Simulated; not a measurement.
**What Li2HN (R3m) distorts into**

Aim: this structure of Li2HN (R3m) is to be tested for unstable modes, and one is followed downhill.

Program: an electronic-structure code. Level of theory: DFT LDA, scalar-relativistic, plane waves, PAW; PAW set soft_1. Results are calculated unless marked as measured.

## Step 1: Starting point

The structure is trigonal, space group R3m (No. 160). Conventional cell: a = 3.498 Å, b = 3.498 Å, c = 8.786 Å, α = 90.00°, β = 90.00°, γ = 120.00°. Nearest to Li lie 1 H at 1.70 Å and 3 N at 2.03 Å. Li has 4 N at 2.00 to 2.22 Å and 3 H at 2.02 Å nearest. Nearest to H lie 1 N at 1.03 Å and 4 Li at 1.70 to 2.02 Å. N has 1 H at 1.03 Å and 7 Li at 2.00 to 2.22 Å nearest. Farther neighbours and most contacts between anions are not listed.

## Step 2: The dispersion

The cell comes from relaxations at this level that are not shown. Stability and thermal properties need the whole zone. Linear response on a 3×3×3 q mesh gives force constants as far as a supercell of that size would, and the tensors from the zone-centre run are typed in so that the long-range dipole term is interpolated apart.

Contents of input.yaml:

```yaml
crystal:
  lattice:
    - [1.7489187373, 1.0097387038, 2.928737337]
    - [-1.7489187373, 1.0097387038, 2.928737337]
    - [0.0, -2.0194774076, 2.928737337]
  atoms:
    - { symbol: Li, position: [0.2836657186, 0.2836657186, 0.2836657186] }
    - { symbol: Li, position: [0.7455720293, 0.7455720293, 0.7455720293] }
    - { symbol: H, position: [0.0904238039, 0.0904238039, 0.0904238039] }
    - { symbol: "N", position: [0.9733374482, 0.9733374482, 0.9733374482] }
kpoints:
  mp_grid: { grid: [9, 9, 9] }
hamiltonian:
  xc: lda
  pseudopotentials: { kind: paw, paw: { folder: soft_1 }, xc_functional: pbe }
scf:
  occupations: { method: fixed }
output:
  eigenvalues: true
phonons:
  method: dfpt
  qmesh: [3, 3, 3]
  temperatures: { t_max: 1000, t_step: 50 }
  qpath:
    path:
      - [[0.0, 0.0, 0.0], [-0.5, -0.5, -0.5], [-0.5, -0.24591058, -0.75408942]]
      - [[-0.24591058, 0.24591058, -0.5], [0.0, 0.0, -0.5], [0.0, 0.0, 0.0], [0.0, 0.37295529, -0.37295529]]
      - [[-0.37295529, 0.0, -0.62704471], [-0.5, 0.0, -0.5], [0.0, 0.0, 0.0]]
    npoints: 10
  non_analytic_term:
    high_frequency_dielectric_tensor: [[3.5187, 0.0, 0.0], [0.0, 3.5187, 0.0], [0.0, 0.0, 3.8385]]
    born_effective_charges:
      - { species: Li, tensor: [[0.7507, 0.0, 0.0], [0.0, 0.7507, 0.0], [0.0, 0.0, 1.0412]] }
      - { species: Li, tensor: [[0.8714, 0.0, 0.0], [0.0, 0.8714, 0.0], [0.0, 0.0, 1.0262]] }
      - { species: H, tensor: [[0.2517, 0.0, 0.0], [0.0, 0.2517, 0.0], [0.0, 0.0, -0.3418]] }
      - { species: "N", tensor: [[-1.8737, 0.0, 0.0], [0.0, -1.8737, 0.0], [0.0, 0.0, -1.7256]] }
    source: "zone-centre run at this cell"
```

Launch:

```
dft run input.yaml --threads 4 --pin off --max-ram 10240MiB --backend cpu --events-out ev --progress --plain --runs-dir out
```

Numbers of over 12 decimals in the logs are rounded to 6 here.

The program printed:

```text
Warning: phonons: the dynamical matrix that this run interpolates holds no multipole term above the dipole-dipole one, and a site of this crystal is no centre of inversion, so its interpolated transverse optical and acoustic branches and sound speeds can stay off near Gamma, and the density of states and the thermodynamics with them. What a run solves at a wave vector of phonons.qpoints, Gamma apart, where the deck admits one, is free of this, and under fd what a larger phonons.supercell samples
Engine: dft, x86_64-unknown-linux-gnu
Pseudopotentials: kind: paw
Pseudopotential: Li, paw, valence charge 3, recommended cutoff 420 eV (normal), soft_1/Li.paw
Pseudopotential: H, paw, valence charge 1, recommended cutoff 420 eV (normal), soft_1/H.paw
Pseudopotential: N, paw, valence charge 5, recommended cutoff 420 eV (normal), soft_1/N.paw
Functional definition: SPW92
  exchange = slater_x
  correlation = pw_c
Crystal: 4 atoms, lattice volume = 31.032 Å³
Basis set: ecut = 420 eV, 609 PW (Γ), exchange–correlation on 48×48×48 points (8 copies of the dense FFT grid, shifted against one another)
Bands: 10, of which v1, the nominal top of the filled ones, is band 6 counted from 1 (5 counted from 0)
Symmetry: 6 space group operations
k-points: 85 of 729 (time reversal used)
Non-local potential: Li, projectors of the file, l = 0: 3, l = 1: 2, l = 2: 1
Non-local potential: H, projectors of the file, l = 0: 2, l = 1: 1
Non-local potential: N, projectors of the file, l = 0: 2, l = 1: 2, l = 2: 1
PAW form: soft (Blöchl's): semilocal exchange-correlation on the pseudo side does not see the compensation charge
PAW frozen core: N, regenerated for the run's functional, and the local potential with it (the file was generated under x = pbe(κ = 0.804, μ = 0.219515), c = pbe(β = 0.066725))
PAW one-centre angular grid: Li, 110 points (default); XC on 64 Gauss nodes
PAW one-centre angular grid: H, 110 points (default); XC on 64 Gauss nodes
PAW one-centre angular grid: N, 110 points (default); XC on 64 Gauss nodes
Initial density: superposition of atomic densities (chi_scale 0.1, normalization cell, long waves kept (reshape's long-wave potential 0.00 eV rms))
Initial wavefunctions: pseudopotential atomic-orbital guess
Functional: x = slater, c = lda
SCF iter   1: F=—  HF=-795.333308 eV  |F-HF|=—  |Δ(HF+E_count)|=         —  Δρ=7.27e-2  dr2=2.09e0  ethr=3.10e-3  ⟨swp⟩=3.8  Hψ=4101  notcnv=0  defer=167
preconditioner: auto → none  [insulator: Δε(μ)=4.028 eV  Ē_g=13.897 eV  n_scr=8 (ndim 8)  ℏωp=18.9 eV  f_vac=0.000  ε∞_Penn≈2.8]
SCF iter   2: F=—  HF=-794.964283 eV  |F-HF|=—  |Δ(HF+E_count)|=   3.69e-1  Δρ=5.69e-2  dr2=7.13e-1  ethr=3.10e-3  ⟨swp⟩=2.0  Hψ=2154  notcnv=0  defer=56
SCF iter   3: F=—  HF=-794.800850 eV  |F-HF|=—  |Δ(HF+E_count)|=   1.63e-1  Δρ=1.80e-2  dr2=7.44e-2  ethr=3.10e-3  ⟨swp⟩=2.0  Hψ=1374  notcnv=0  defer=154
SCF iter   4: F=—  HF=-794.788082 eV  |F-HF|=—  |Δ(HF+E_count)|=   1.28e-2  Δρ=2.49e-3  dr2=1.56e-3  ethr=6.20e-4  ⟨swp⟩=1.9  Hψ=1043  notcnv=0  defer=145
SCF iter   5: F=—  HF=-794.788032 eV  |F-HF|=—  |Δ(HF+E_count)|=   4.95e-5  Δρ=2.64e-4  dr2=1.11e-5  ethr=1.30e-5  ⟨swp⟩=2.8  Hψ=1314  notcnv=0  defer=170
SCF iter   6: F=—  HF=-794.788037 eV  |F-HF|=—  |Δ(HF+E_count)|=   4.94e-6  Δρ=3.58e-5  dr2=2.73e-7  ethr=9.26e-8  ⟨swp⟩=2.0  Hψ=1039  notcnv=0  defer=8
SCF iter   7: F=—  HF=-794.788038 eV  |F-HF|=—  |Δ(HF+E_count)|=   1.43e-7  Δρ=3.96e-6  dr2=2.23e-9  ethr=2.28e-9  ⟨swp⟩=2.2  Hψ=1072  notcnv=0
SCF iter   8: F=—  HF=-794.788038 eV  |F-HF|=—  |Δ(HF+E_count)|=  4.87e-10  Δρ=7.26e-7  dr2=1.19e-10  ethr=1.86e-11  ⟨swp⟩=2.1  Hψ=1203  notcnv=0
SCF iter   9: F=-794.788038 eV  HF=-794.788038 eV  |F-HF|=9.09e-13  |Δ(HF+E_count)|=  7.28e-12  Δρ=1.04e-7  dr2=1.98e-12  ethr=1.00e-12  ⟨swp⟩=6.1  Hψ=3882  notcnv=0
SCF 1 converged in 9 iterations: F = -794.788038 eV  dr2 = 1.98e-12
  greatest PAW one-centre occupation: 1.000 electrons in one spin orbital (limit 2), on the Li atom at site 0 (counted from 0), in its partial waves of l = 0
NSCF: frozen V_eff on 85 k-points
NSCF: frozen V_eff on 205 k-points
DFPT response loops at q = (0, 0, 0) (fractional): preconditioner auto → none (the input reference at scf.mixing.eps_inf says where Resta's filter doesn't serve); β = 0.50; Broyden in place of MSR1
NSCF: frozen V_eff on 810 k-points
DFPT response loops at q = (0, 0, 0.333333) (fractional): mixed as the last ones told, above
NSCF: frozen V_eff on 1458 k-points
DFPT response loops at q = (0, 0.333333, 0.333333) (fractional): mixed as the last ones told, above
NSCF: frozen V_eff on 1458 k-points
DFPT response loops at q = (0, 0.333333, -0.333333) (fractional): mixed as the last ones told, above
NSCF: frozen V_eff on 810 k-points
DFPT response loops at q = (0.333333, 0.333333, 0.333333) (fractional): mixed as the last ones told, above
NSCF: frozen V_eff on 810 k-points
DFPT response loops at q = (0.333333, 0.333333, -0.333333) (fractional): mixed as the last ones told, above
SCF converged after 9 iterations
Free energy (F): -794.788038 eV
Harris-Foulkes:  -794.788038 eV  (|F-HF|=9.09e-13)
Internal energy: -794.788038 eV  (E = F + TS)
E sigma→0 (E₀):  -794.788038 eV
Fermi energy:    3.066248 eV
--- Per-component energies (eV) ---
  E_band       = -178.447004
  E_kinetic    = 177.462518
  E_local      = -477.360815  (includes V_loc(G=0)·N_el)
  E_nonlocal   = -1.194016
  E_hartree    = 144.287644
  E_xc         = -86.593821
  E_vxc        = -111.151600  (∫ρ·V_xc dr)
  E_paw        = -162.625741  (= ΣΔE_a)
  E_vpaw       = -54.778719  (= ΣTr[D̂ρ^β])
  E_aug_tail   = 0.000324  (compensation charges beyond the density's cutoff)
  E_ewald      = -388.844174
  E_core_change = 0.080044  (= ΣΔE_core)
  E_smearing   = -0.000000  (= −TS)
  E_closure    = 0.000000  (closes the sum)
  Σ components = -794.788038   (vs F -794.788038, Δ=0.00e0)
--- Band table (eV; the first three rows and the last of 85) ---
  k-point 0: bands = ["-40.4500", "-39.9558", "-11.0744", "-0.1737", "3.0662", "3.0662", "5.9593", "10.0921", "11.6347", "11.6347"]
  k-point 1: bands = ["-40.4465", "-39.9579", "-11.0406", "-0.2744", "2.6156", "2.9855", "6.3031", "10.1062", "11.8328", "11.8987"]
  k-point 2: bands = ["-40.4375", "-39.9632", "-10.9517", "-0.5573", "1.7822", "2.7959", "6.9592", "10.2345", "12.0956", "12.1269"]
  k-point 84: bands = ["-40.4267", "-39.9681", "-10.5453", "-3.0209", "2.3396", "2.4686", "8.9229", "11.0530", "12.0233", "12.0258"]
--- Phonons (Γ-DFPT): 8 representative perturbations + reference (Σ response iterations 25) ---
  ASR residual: 8.651e-5 → 0.000e0 eV/Å²; symmetrization residual: 2.819e-7 eV/Å²
  ASR residual per site (eV/Å²): 1.06e-5 4.99e-6 1.35e-5 8.65e-5
  Γ frequencies (cm⁻¹): -363.59 -363.59 0.00 0.00 0.00 371.64 440.06 440.06 478.58 551.82 551.82 3448.55
--- Phonons (arbitrary-q DFPT): 6 irreducible q on the 3×3×3 mesh ---
  q = [0.0000, 0.0000, 0.0000] (star 1, of the zone-centre solve; hermiticity 1.36e-8, symmetrization 3.67e-14): -363.59 -363.59 -0.00 -0.00 0.00 371.64 440.06 440.06 478.58 551.82 551.82 3448.55
  q = [0.0000, 0.0000, 0.3333] (star 6, 12 solved perturbations on 405 of 729 k-point pairs; hermiticity 1.86e-8, symmetrization 4.78e-15): -380.09 -368.59 195.94 247.89 304.37 355.61 443.20 467.48 535.95 548.73 599.43 3451.85
  q = [0.0000, 0.3333, 0.3333] (star 6, 8 solved perturbations in 4536 linear systems a pass and spin channel, the states on 729 of 729 k-point pairs; hermiticity 1.57e-8, symmetrization 2.33e-12): -473.85 -295.23 173.04 199.67 309.67 373.82 384.94 420.90 514.77 591.26 688.44 3455.29
  q = [0.0000, 0.3333, -0.3333] (star 6, 8 solved perturbations in 4392 linear systems a pass and spin channel, the states on 729 of 729 k-point pairs; hermiticity 1.39e-8, symmetrization 7.67e-13): -467.98 -289.83 213.27 267.33 347.10 371.05 394.60 421.87 513.35 574.31 660.89 3454.91
  q = [0.3333, 0.3333, 0.3333] (star 2, 8 solved perturbations in 2280 linear systems a pass and spin channel, the states on 405 of 729 k-point pairs; hermiticity 9.50e-9, symmetrization 2.08e-12): -443.68 -443.68 144.03 144.03 316.51 408.79 432.97 432.97 530.02 530.02 581.01 3458.99
  q = [0.3333, 0.3333, -0.3333] (star 6, 12 solved perturbations on 405 of 729 k-point pairs; hermiticity 1.19e-8, symmetrization 4.77e-15): -459.41 -400.05 229.23 246.29 322.62 372.15 386.13 420.52 550.21 576.96 613.19 3458.13
  sum rule: each row above includes the acoustic sum rule's correction from the zone centre's row sums; it moved no ω² by more than (1.91 cm⁻¹)²
  mesh force constants: q→R imaginary residual 6.41e-16; ASR residual 8.651e-5 → 0.000e0 eV/Å²; symmetrization residual 7.105e-15 eV/Å²
  interpolated dispersion: 74 rows × 12 modes
  density of states and harmonic sums: on the 21×21×21 q-mesh, interpolated from the force constants of a 3×3×3 supercell (with the dipole–dipole term of supplied tensors)
  largest difference from the sums on the solved wave vectors: F 1.78e-2 eV, S 2.75e-5 and C_V 9.43e-6 eV/K
  zero-point energy: 0.442331 eV/cell   skipped modes (ω ≤ 0): 1785, of them read as no rigid motion or as one in doubt: 1782 (2.000e0 modes/cell left out, lowest -503.41 cm⁻¹)   left out of the sums: 1.67e-1 of the cell's modes: C_V's classical limit lies that fraction below 3 k_B per atom; for a crystal, a wire or a layer, F and S can be off by more, and a phonons.interpolated_qmesh denser along its periods is the remedy for the sampling
```

It took 85 s on 4 threads of Intel Xeon Platinum 8375C at 2.90GHz (Ice Lake), shared host; peak memory 1 GiB.

This step gave:

```yaml
gap_on_the_k_mesh: 2.893 eV
volume_per_atom: 7.758 Å³
sum_rule_residual_before_enforcement: 8.65e-5 eV/Å²
lowest_frequency_on_the_path: -503.8 cm⁻¹
point_group: 3m
highest_frequency_on_the_path_or_at_a_solved_wavevector: 3461 cm⁻¹
highest_optical_mode_at_the_zone_centre_no_lo_to_term: 3449 cm⁻¹
lowest_optical_zone_centre_mode: -363.6 cm⁻¹
lowest_mode_on_the_q_mesh_acoustic_modes_at_gamma_apart: -473.9 cm⁻¹
```

Frequencies (cm⁻¹) solved at each irreducible wavevector; negative means imaginary. Frequencies by wavevector, by row:

```
q in reciprocal lattice units  star  mode 1  mode 2  mode 3  mode 4  mode 10  mode 11  mode 12
                        0 0 0     1  -363.6  -363.6       0       0    551.8    551.8     3449
                   0 0 0.3333     6  -380.1  -368.6   195.9   247.9    548.7    599.4     3452
              0 0.3333 0.3333     6  -473.9  -295.2     173   199.7    591.3    688.4     3455
             0 0.3333 -0.3333     6    -468  -289.8   213.3   267.3    574.3    660.9     3455
         0.3333 0.3333 0.3333     2  -443.7  -443.7     144     144      530      581     3459
        0.3333 0.3333 -0.3333     6  -459.4  -400.1   229.2   246.3      577    613.2     3458
```

Interpolated from a 3×3×3 q mesh, with the LO-TO term (at Γ the limit along the path; where Γ stands inside the path, tables give the limit on arrival). The phonon branches at the labelled points (cm⁻¹):

```
     point  branch 1  branch 2  branch 3  branch 4  branch 9  branch 10  branch 11  branch 12
         Γ      -364      -364         0         0       552        552        658       3452
   halfway      -425      -425       127       127       536        536        608       3457
         T      -458      -458       156       156       528        528        544       3461
   halfway      -470      -426       193       247       527        582        589       3460
        H2      -483      -326       190       259       511        609        642       3457
jump to H0      -483      -326       190       259       511        609        642       3457
   halfway      -452      -310       222       264       510        583        632       3454
         L      -396      -388       220       288       533        549        577       3453
   halfway      -373      -343       169       204       537        550        612       3451
         Γ      -364      -280         0         0       535        552        622       3449
   halfway      -390      -314       153       244       539        588        595       3451
        S0      -485      -282       216       249       514        581        681       3456
jump to S2      -485      -282       216       249       514        581        681       3456
   halfway      -500      -279       204       236       519        590        708       3457
         F      -504      -281       206       220       521        593        718       3457
   halfway      -441      -304       136       159       517        586        660       3453
         Γ      -364      -307         0         0       542        552        631       3450
```

Symmetry leaves 6 wavevectors to solve. The lowest mode among them, the acoustic zeros apart, lies at q = (0, 0.333, 0.333) and is imaginary, 473.9i cm⁻¹, so the energy falls along it. Between them the interpolated path dips to 504i cm⁻¹.

## Step 3: The mode frozen in, largest atomic shift 0 Å

The mode followed lies at q = (0, 0.333, 0.333) with frequency 473.8i cm⁻¹, the softest among the wavevectors solved. At small amplitude the distorted cell has space group no. 1 by a symmetry search on the positions. The undistorted cell that holds it gives the zero of energy on the same k mesh.

System of this step: Li2HN. It takes space group R3m (No. 160, trigonal). The conventional cell has a = 3.498 Å, b = 3.498 Å, c = 8.786 Å, α = 90.00°, β = 90.00°, γ = 120.00°. Nearest to Li lie 1 H at 1.70 Å and 3 N at 2.03 Å. Nearest to Li lie 4 N at 2.00 to 2.22 Å and 3 H at 2.02 Å. Nearest to H lie 1 N at 1.03 Å and 4 Li at 1.70 to 2.02 Å. Nearest to N lie 1 H at 1.03 Å and 7 Li at 2.00 to 2.22 Å. Farther neighbours and most contacts between anions are not listed.

Contents of input.yaml:

```yaml
crystal:
  lattice:
    - [-1.7489187373, 3.0292161113, 0.0]
    - [1.7489187373, 1.0097387038, 2.928737337]
    - [6.9956749493, 2.0194774076, -2.928737337]
  atoms:
    - { symbol: Li, position: [0.9054447605, 0.6618866768, 0.8108895209] }
    - { symbol: Li, position: [0.5721114271, 0.9952200102, 0.1442228542] }
    - { symbol: Li, position: [0.2387780938, 0.3285533435, 0.4775561876] }
    - { symbol: Li, position: [0.7514759902, 0.7396680684, 0.5029519805] }
    - { symbol: Li, position: [0.4181426569, 0.0730014017, 0.8362853138] }
    - { symbol: Li, position: [0.0848093236, 0.4063347351, 0.1696186471] }
    - { symbol: H, position: [0.969858732, 0.2109888757, 0.9397174641] }
    - { symbol: H, position: [0.6365253987, 0.544322209, 0.2730507974] }
    - { symbol: H, position: [0.3031920654, 0.8776555423, 0.6063841308] }
    - { symbol: "N", position: [0.6755541839, 0.2711207125, 0.3511083679] }
    - { symbol: "N", position: [0.3422208506, 0.6044540458, 0.6844417012] }
    - { symbol: "N", position: [0.0088875173, 0.9377873791, 0.0177750345] }
kpoints:
  mp_grid: { grid: [6, 6, 6] }
hamiltonian:
  xc: lda
  pseudopotentials: { kind: paw, paw: { folder: soft_1 }, xc_functional: pbe }
scf:
  occupations: { method: gaussian, width: 0.02 }
output:
  forces: true
  stress: true
  eigenvalues: true
```

The program printed:

```text
[...]
Crystal: 12 atoms, lattice volume = 93.096 Å³
Basis set: ecut = 420 eV, 1817 PW (Γ)
Bands: 30, of which v1, the nominal top of the filled ones, is band 18 counted from 1 (17 counted from 0)
Symmetry: 6 space group operations
[...]
k-points: 68 of 216 (time reversal used)
[...]
k-point 0: bands = [... 14 lower, 1.7876, 1.7876, 3.0663, 3.0663, 5.9593, 6.5850, 6.5850, 10.0921, ... 4 higher]
  k-point 1: bands = [... 14 lower, 1.8677, 2.0296, 2.9689, 3.0047, 6.0909, 6.2412, 6.8755, 10.1047, ... 4 higher]
  k-point 2: bands = [... 14 lower, 2.1305, 2.3059, 2.7271, 2.8333, 5.9845, 6.4093, 6.9475, 10.1482, ... 4 higher]
  k-point 67: bands = [... 14 lower, 1.2980, 1.4905, 1.5162, 1.5181, 6.0639, 6.5327, 7.7037, 10.3714, ... 4 higher]
[key lines of the parts left out:]
SCF converged after 7 iterations
Free energy (F): -2384.363956 eV
Fermi energy:    4.478699 eV
P = ⅓ Tr σ = 0.0009 GPa (0.009 kbar)
```

Wall time 2.6 s (4 threads); peak memory 0.64 GiB.

A gap read on the k-mesh alone can miss the band edges.

Numbers from this step:

```yaml
pressure: 8.99e-4 GPa
gap_on_the_k_mesh: 2.825 eV
energy_from_the_undistorted_cell: 0 meV/atom
```

At this level the gap is 2.82 eV on the k-mesh of the self-consistent run, which can miss the band edges.

(Continued in part 2 of 4.)

[Logs are printed without paths, hosts, clocks, repeated set-up lines and the standing remarks that a program may print on its own settings, such as how far it seeks lower states.]

[Hosts, paths, dates, database ids (printed as entryN), source tags and the programs' standing remarks are cut or masked in the printed files.]
